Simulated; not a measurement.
# Preparing CaZnF4 (I4_1/a) as a host crystal, part 2 of 3

Aim: the runs on the perfect crystal CaZnF4 (I4_1/a) that a defect calculation needs first.

Plane-wave PAW DFT, PBEsol; relaxation of the host's cell and atoms; PAW set soft_1 (the session's first sound run).

So far. Step 3 (Dielectric tensors of the host): The principal values of the electronic dielectric tensor are 2.40, 2.43 and 2.43. The principal values of the static dielectric tensor are 11.14, 13.46 and 13.46.

## 4. Defect free supercell relaxed in its symmetry

This cell, the one that will hold the defects, is built from the relaxed host. Its coarser k-points can move the atoms a little, so it is relaxed from the symmetric sites, as the reference for the test of stability.

This step: plane-wave PAW DFT, PBEsol; relaxation of the defect-free supercell in its symmetry; PAW set soft_1.

System of this step: CaZnF4 (I4_1/a). The cell holds 48 atoms: 8 Ca, 8 Zn and 32 F. Cell: a = 7.427 Å, b = 7.427 Å, c = 10.989 Å, α = 90.0°, β = 90.0°, γ = 90.0°.

Input file pristine.symmetric/input.yaml:

```yaml
crystal:
  lattice:
    - [5.2518583393, 5.2518583393, 0.0]
    - [-5.2518583393, 5.2518583393, 0.0]
    - [0.0, 0.0, 10.9890693714]
  atoms:
    - { symbol: Ca, position: [0.25, 0.25, 0.25] }
    - { symbol: Ca, position: [0.25, 0.75, 0.75] }
    - { symbol: Ca, position: [0.75, 0.25, 0.75] }
    - { symbol: Ca, position: [0.75, 0.75, 0.25] }
    - { symbol: Ca, position: [0.0, 0.0, 0.0] }
    - { symbol: Ca, position: [0.0, 0.5, 0.5] }
    - { symbol: Ca, position: [0.5, 0.0, 0.5] }
    - { symbol: Ca, position: [0.5, 0.5, 0.0] }
    - { symbol: Zn, position: [0.25, 0.25, 0.75] }
    - { symbol: Zn, position: [0.25, 0.75, 0.25] }
    - { symbol: Zn, position: [0.75, 0.25, 0.25] }
    - { symbol: Zn, position: [0.75, 0.75, 0.75] }
    - { symbol: Zn, position: [0.0, 0.0, 0.5] }
    - { symbol: Zn, position: [0.0, 0.5, 0.0] }
    - { symbol: Zn, position: [0.5, 0.0, 0.0] }
    - { symbol: Zn, position: [0.5, 0.5, 0.5] }
    - { symbol: F, position: [0.4701031795, 0.2087791607, 0.6610356722] }
    - { symbol: F, position: [0.4701031795, 0.7087791607, 0.1610356722] }
    - { symbol: F, position: [0.9701031795, 0.2087791607, 0.1610356722] }
    - { symbol: F, position: [0.9701031795, 0.7087791607, 0.6610356722] }
    - { symbol: F, position: [0.0412208393, 0.2201031795, 0.4110356722] }
    - { symbol: F, position: [0.0412208393, 0.7201031795, 0.9110356722] }
    - { symbol: F, position: [0.5412208393, 0.2201031795, 0.9110356722] }
    - { symbol: F, position: [0.5412208393, 0.7201031795, 0.4110356722] }
    - { symbol: F, position: [0.4587791607, 0.2798968205, 0.4110356722] }
    - { symbol: F, position: [0.4587791607, 0.7798968205, 0.9110356722] }
    - { symbol: F, position: [0.9587791607, 0.2798968205, 0.9110356722] }
    - { symbol: F, position: [0.9587791607, 0.7798968205, 0.4110356722] }
    - { symbol: F, position: [0.0298968205, 0.2912208393, 0.6610356722] }
    - { symbol: F, position: [0.0298968205, 0.7912208393, 0.1610356722] }
    - { symbol: F, position: [0.5298968205, 0.2912208393, 0.1610356722] }
    - { symbol: F, position: [0.5298968205, 0.7912208393, 0.6610356722] }
    - { symbol: F, position: [0.2201031795, 0.4587791607, 0.0889643278] }
    - { symbol: F, position: [0.2201031795, 0.9587791607, 0.5889643278] }
    - { symbol: F, position: [0.7201031795, 0.4587791607, 0.5889643278] }
    - { symbol: F, position: [0.7201031795, 0.9587791607, 0.0889643278] }
    - { symbol: F, position: [0.2912208393, 0.4701031795, 0.8389643278] }
    - { symbol: F, position: [0.2912208393, 0.9701031795, 0.3389643278] }
    - { symbol: F, position: [0.7912208393, 0.4701031795, 0.3389643278] }
    - { symbol: F, position: [0.7912208393, 0.9701031795, 0.8389643278] }
    - { symbol: F, position: [0.2087791607, 0.0298968205, 0.8389643278] }
    - { symbol: F, position: [0.2087791607, 0.5298968205, 0.3389643278] }
    - { symbol: F, position: [0.7087791607, 0.0298968205, 0.3389643278] }
    - { symbol: F, position: [0.7087791607, 0.5298968205, 0.8389643278] }
    - { symbol: F, position: [0.2798968205, 0.0412208393, 0.0889643278] }
    - { symbol: F, position: [0.2798968205, 0.5412208393, 0.5889643278] }
    - { symbol: F, position: [0.7798968205, 0.0412208393, 0.5889643278] }
    - { symbol: F, position: [0.7798968205, 0.5412208393, 0.0889643278] }
basis:
  ecutwfc: 420
  xc_grid: 2
hamiltonian:
  xc: pbesol
  pseudopotentials: { kind: paw, paw: { folder: soft_1 }, xc_functional: pbe }
kpoints:
  mp_grid: { grid: [1, 1, 1] }
scf:
  occupations: { method: fermi_dirac, width: 0.01 }
  max_iter: 100
  lower_state_search: "off"
output:
  forces: true
relax:
  f_tol: 0.015
  max_steps: 60
  escape_saddle: false
checkpoint:
  write: "../pristine.symmetric.run"
  compress: false
  write_wavefunctions: false
  write_every: 100000
```

Command:

```console
$ dft run input.yaml --threads 8 --pin off --max-ram 17899MiB --backend cpu --events-out ev --progress --plain --runs-dir out
```

Numbers of over 12 decimals in the logs are rounded to 6 here.

The program printed:

```text
[...]
Crystal: 48 atoms, lattice volume = 606.201 Å³
Basis set: ecut = 420 eV, 11893 PW (Γ), exchange–correlation on 100×100×150 points (8 copies of the dense FFT grid, shifted against one another)
Bands: 248, of which v1, the nominal top of the filled ones, is band 200 counted from 1 (199 counted from 0)
Symmetry: 32 space group operations
[...]
k-points: 1
[...]
SCF iter   1: F=—  HF=-66327.218731 eV  |F-HF|=—  |Δ(HF+E_count)|=         —  Δρ=1.90e-1  dr2=1.79e2  ethr=3.10e-3  ⟨swp⟩=8.0  Hψ=1186  notcnv=0  defer=4
[...]
SCF iter  10: F=-66271.262742 eV  HF=-66271.262742 eV  |F-HF|=2.14e-7  |Δ(HF+E_count)|=   1.20e-5  Δρ=9.11e-6  dr2=6.08e-7  ethr=1.41e-9  ⟨swp⟩=4.0  Hψ=745  notcnv=0
SCF 1 converged in 10 iterations: F = -66271.262742 eV  dr2 = 6.08e-7
[...]
relax step   1: F+E_penalty+E_count = -66271.26274228 eV  Δ(F+E_penalty+E_count) = +0.000e0 eV  max|allowed force component| = 9.683e-3 eV/Å  Δτ_max = 0.0000 Å  (10 SCF iters, dr2 threshold 5.63e-6 eV, accepted)
[...]
SCF iter   3: F=-66271.262743 eV  HF=-66271.262742 eV  |F-HF|=6.14e-8  |Δ(HF+E_count)|=   2.07e-7  Δρ=2.67e-6  dr2=5.92e-8  ethr=2.50e-11  ⟨swp⟩=3.0  Hψ=652  notcnv=0
SCF 2 converged in 3 iterations: F = -66271.262743 eV  dr2 = 5.92e-8
relax step   2: F+E_penalty+E_count = -66271.26274252 eV  Δ(F+E_penalty+E_count) = -2.401e-7 eV  max|allowed force component| = 9.710e-3 eV/Å  Δτ_max = 0.0000 Å  (3 SCF iters, accepted)
SCF converged after 3 iterations
Free energy (F): -66271.262743 eV
[...]
Internal energy: -66271.262743 eV  (E = F + TS)
E sigma→0 (E₀):  -66271.262743 eV
Fermi energy:    5.750603 eV
[...]
--- Forces (eV/Å), atoms counted from 1 ---
  atom   1  Ca    -0.00000000     0.00000000    -0.00000000
  atom   2  Ca    -0.00000000     0.00000000     0.00000000
  atom   3  Ca    -0.00000000     0.00000000     0.00000000
  atom   4  Ca     0.00000000     0.00000000     0.00000000
  atom   5  Ca    -0.00000000     0.00000000     0.00000000
  atom   6  Ca    -0.00000000     0.00000000    -0.00000000
  atom   7  Ca    -0.00000000     0.00000000     0.00000000
  atom   8  Ca    -0.00000000     0.00000000     0.00000000
  atom   9  Zn    -0.00000000     0.00000000    -0.00000000
  atom  10  Zn    -0.00000000     0.00000000     0.00000000
  atom  11  Zn    -0.00000000     0.00000000    -0.00000000
  atom  12  Zn    -0.00000000     0.00000000    -0.00000000
  atom  13  Zn    -0.00000000     0.00000000     0.00000000
  atom  14  Zn    -0.00000000     0.00000000    -0.00000000
  atom  15  Zn    -0.00000000     0.00000000    -0.00000000
  atom  16  Zn    -0.00000000     0.00000000    -0.00000000
  atom  17  F     -0.00878816     0.00971013    -0.00075682
  atom  18  F     -0.00878816     0.00971013    -0.00075682
  atom  19  F     -0.00878816     0.00971013    -0.00075682
  atom  20  F     -0.00878816     0.00971013    -0.00075682
  atom  21  F     -0.00971013    -0.00878816    -0.00075682
  atom  22  F     -0.00971013    -0.00878816    -0.00075682
  atom  23  F     -0.00971013    -0.00878816    -0.00075682
  atom  24  F     -0.00971013    -0.00878816    -0.00075682
  atom  25  F      0.00971013     0.00878816    -0.00075682
  atom  26  F      0.00971013     0.00878816    -0.00075682
  atom  27  F      0.00971013     0.00878816    -0.00075682
  atom  28  F      0.00971013     0.00878816    -0.00075682
  atom  29  F      0.00878816    -0.00971013    -0.00075682
  atom  30  F      0.00878816    -0.00971013    -0.00075682
  atom  31  F      0.00878816    -0.00971013    -0.00075682
  atom  32  F      0.00878816    -0.00971013    -0.00075682
  atom  33  F     -0.00878816     0.00971013     0.00075682
  atom  34  F     -0.00878816     0.00971013     0.00075682
  atom  35  F     -0.00878816     0.00971013     0.00075682
  atom  36  F     -0.00878816     0.00971013     0.00075682
  atom  37  F     -0.00971013    -0.00878816     0.00075682
  atom  38  F     -0.00971013    -0.00878816     0.00075682
  atom  39  F     -0.00971013    -0.00878816     0.00075682
  atom  40  F     -0.00971013    -0.00878816     0.00075682
  atom  41  F      0.00971013     0.00878816     0.00075682
  atom  42  F      0.00971013     0.00878816     0.00075682
  atom  43  F      0.00971013     0.00878816     0.00075682
  atom  44  F      0.00971013     0.00878816     0.00075682
  atom  45  F      0.00878816    -0.00971013     0.00075682
  atom  46  F      0.00878816    -0.00971013     0.00075682
  atom  47  F      0.00878816    -0.00971013     0.00075682
  atom  48  F      0.00878816    -0.00971013     0.00075682
  max |Σ_I F_I| component: 3.30e-17 eV/Å
--- Relaxed structure (2 steps of the walk, 2 accepted, 0 SCFs on fresh bases) ---
  F+E_penalty+E_count = -66271.26274252 eV   max|allowed force component| = 9.710e-3 eV/Å
  atoms:
    - { symbol: Ca, position: [0.250000, 0.250000, 0.25] }
    - { symbol: Ca, position: [0.250000, 0.750000, 0.75] }
    - { symbol: Ca, position: [0.750000, 0.250000, 0.75] }
    - { symbol: Ca, position: [0.750000, 0.750000, 0.25] }
    - { symbol: Ca, position: [0.0, 0.0, 0.0] }
    - { symbol: Ca, position: [0.0, 0.500000, 0.5] }
    - { symbol: Ca, position: [0.500000, 0.0, 0.5] }
    - { symbol: Ca, position: [0.500000, 0.500000, 0.0] }
    - { symbol: Zn, position: [0.250000, 0.250000, 0.75] }
    - { symbol: Zn, position: [0.250000, 0.750000, 0.25] }
    - { symbol: Zn, position: [0.750000, 0.250000, 0.25] }
    - { symbol: Zn, position: [0.750000, 0.750000, 0.75] }
    - { symbol: Zn, position: [0.0, 0.0, 0.5] }
    - { symbol: Zn, position: [0.0, 0.500000, 0.0] }
    - { symbol: Zn, position: [0.500000, 0.0, 0.0] }
    - { symbol: Zn, position: [0.500000, 0.500000, 0.5] }
    - { symbol: F, position: [0.470103, 0.208779, 0.6610356722] }
    - { symbol: F, position: [0.470103, 0.7087791607, 0.1610356722] }
    - { symbol: F, position: [0.970103, 0.208779, 0.1610356722] }
    - { symbol: F, position: [0.970103, 0.7087791607, 0.6610356722] }
    - { symbol: F, position: [0.041221, 0.220103, 0.4110356722] }
    - { symbol: F, position: [0.041221, 0.720103, 0.9110356722] }
    - { symbol: F, position: [0.541221, 0.220103, 0.9110356722] }
    - { symbol: F, position: [0.5412208393, 0.720103, 0.4110356722] }
    - { symbol: F, position: [0.4587791607, 0.2798968205, 0.4110356722] }
    - { symbol: F, position: [0.4587791607, 0.779897, 0.9110356722] }
    - { symbol: F, position: [0.958779, 0.279897, 0.9110356722] }
    - { symbol: F, position: [0.958779, 0.7798968205, 0.4110356722] }
    - { symbol: F, position: [0.029897, 0.291221, 0.6610356722] }
    - { symbol: F, position: [0.029897, 0.7912208393, 0.1610356722] }
    - { symbol: F, position: [0.5298968205, 0.291221, 0.1610356722] }
    - { symbol: F, position: [0.529897, 0.7912208393, 0.6610356722] }
    - { symbol: F, position: [0.220103, 0.458779, 0.0889643278] }
    - { symbol: F, position: [0.220103, 0.958779, 0.5889643278] }
    - { symbol: F, position: [0.720103, 0.4587791607, 0.5889643278] }
    - { symbol: F, position: [0.720103, 0.958779, 0.0889643278] }
    - { symbol: F, position: [0.291221, 0.470103, 0.8389643278] }
    - { symbol: F, position: [0.291221, 0.970103, 0.3389643278] }
    - { symbol: F, position: [0.7912208393, 0.470103, 0.3389643278] }
    - { symbol: F, position: [0.791221, 0.970103, 0.8389643278] }
    - { symbol: F, position: [0.208779, 0.029897, 0.8389643278] }
    - { symbol: F, position: [0.208779, 0.5298968205, 0.3389643278] }
    - { symbol: F, position: [0.7087791607, 0.029897, 0.3389643278] }
    - { symbol: F, position: [0.708779, 0.5298968205, 0.8389643278] }
    - { symbol: F, position: [0.279897, 0.041221, 0.0889643278] }
    - { symbol: F, position: [0.2798968205, 0.541221, 0.5889643278] }
    - { symbol: F, position: [0.779897, 0.041221, 0.5889643278] }
    - { symbol: F, position: [0.779897, 0.541221, 0.0889643278] }
```

Elapsed: 3.6 s, on 8 threads of Arm Neoverse V1, shared host; peak memory 0.8 GiB; 24 s of CPU time.

No atom moved by 0.005 Å in the relaxation.

(Continued in part 3 of 3.)

[Logs are printed without paths, hosts, clocks, repeated set-up lines and the standing remarks that a program may print on its own settings, such as how far it seeks lower states.]

[Hosts, paths, dates, database ids (printed as entryN), source tags and the programs' standing remarks are cut or masked in the printed files.]

[Runs of the host that timed out are not shown.]

[For some hosts the program warned that the k-mesh of the response run may be too coarse for force constants and the static dielectric constant; such warnings are not always shown.]
